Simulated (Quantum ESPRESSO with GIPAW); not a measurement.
# BaTiO3: which site gives which 17O line?

The values are calculated: DFT, PBE, plane-wave PAW (pslibrary 1.0.0 recipes), scalar-relativistic, GIPAW shieldings (Quantum ESPRESSO with GIPAW, a patched development version). Shieldings are without the macroscopic shape term, which is common to all sites.

```
CELL_PARAMETERS angstrom
3.99980 0.00000 0.00000
0.00000 3.99980 0.00000
0.00000 0.00000 4.01800
ATOMIC_POSITIONS crystal
Ba 0.00000 0.00000 0.00105
Ti 0.50000 0.50000 0.48710
O 0.00000 0.50000 0.51544
O 0.50000 0.00000 0.51544
O 0.50000 0.50000 0.02396
```

The cell is an entry of the Crystallography Open Database; it need not be the form that is stable at ambient conditions. The coordinates shown are those after relaxation (atoms relaxed).

The O sites:

| site | atom no. | atoms in cell | site symmetry | surroundings | bonds (Å) |
| --- | --- | --- | --- | --- | --- |
| O(1) | 3 | 2 | 2mm | bound to Ti2Ba4 | 2.00 to 2.88 |
| O(2) | 5 | 1 | 4mm | bound to Ti2Ba4 | 1.86 to 2.83 |

The lines to be assigned:

| line | σ_iso (ppm) | relative area | span (ppm) | skew |
| --- | --- | --- | --- | --- |
| A | -336.2 | 2 | 488.2 | 0.75 |
| B | -366.6 | 1 | 546.7 | 1.00 |

**Question.** Which site gives which line?

The calculated assignment is A is O(1) (bound to Ti2Ba4); B is O(2) (bound to Ti2Ba4). The areas settle A and B, whose multiplicities are unique. O(2) lies on an axis of order three or more, which demands an axial or isotropic tensor.

Measured cost of this study's runs, whether or not they are used above (BaTiO3, 5 atoms), all on 4 MPI ranks of Arm Neoverse V2, shared host:

| program | run | level | k-mesh | cutoff | wall time |
| --- | --- | --- | --- | --- | --- |
| Quantum ESPRESSO's pw.x | SCF | PBE | 4×4×4 | 60 Ry | 28 s |
| Quantum ESPRESSO's pw.x | relaxation of atoms | PBE | 6×6×6 | 50 Ry | 2 min |
| Quantum ESPRESSO's pw.x | SCF | PBE | 7×7×7 | 60 Ry | 75 s |
| Quantum ESPRESSO's gipaw.x | NMR shieldings | PBE | 7×7×7 | 60 Ry | 7.2 min |
| Quantum ESPRESSO's pw.x | SCF | PBE | 9×9×9 | 60 Ry | 3.4 min |
| Quantum ESPRESSO's gipaw.x | NMR shieldings | PBE | 9×9×9 | 60 Ry | 14 min |
| Quantum ESPRESSO's pw.x | SCF | LDA | 7×7×7 | 60 Ry | 69 s |
| Quantum ESPRESSO's gipaw.x | NMR shieldings | LDA | 7×7×7 | 60 Ry | 6.8 min |
| Quantum ESPRESSO's pw.x | SCF (altered settings) | PBE | 7×7×7 | 40 Ry | 30 s |
| Quantum ESPRESSO's gipaw.x | NMR shieldings (altered settings) | PBE | 7×7×7 | 40 Ry | 3 min |
| Quantum ESPRESSO's pw.x | SCF (altered settings) | PBE | 5×5×5 | 60 Ry | 83 s |
| Quantum ESPRESSO's gipaw.x | NMR shieldings (altered settings) | PBE | 5×5×5 | 60 Ry | 3.2 min |
| Quantum ESPRESSO's pw.x | SCF | Wu-Cohen | 7×7×7 | 60 Ry | 88 s |
| Quantum ESPRESSO's gipaw.x | NMR shieldings | Wu-Cohen | 7×7×7 | 60 Ry | 6.8 min |

Each time is that of one step. Some steps read the files of earlier runs, which need not all be listed here.

[Banner, clock, file and message-heading lines were taken out of the pw.x and gipaw.x logs.]

[Logs are printed without paths, hosts, clocks, repeated set-up lines and the standing remarks that a program may print on its own settings, such as how far it seeks lower states.]

[Hosts, paths, dates, database ids (printed as entryN), source tags and the programs' standing remarks are cut or masked in the printed files.]

[This study's Quantum ESPRESSO runs used a patched development version (8.0dev).]
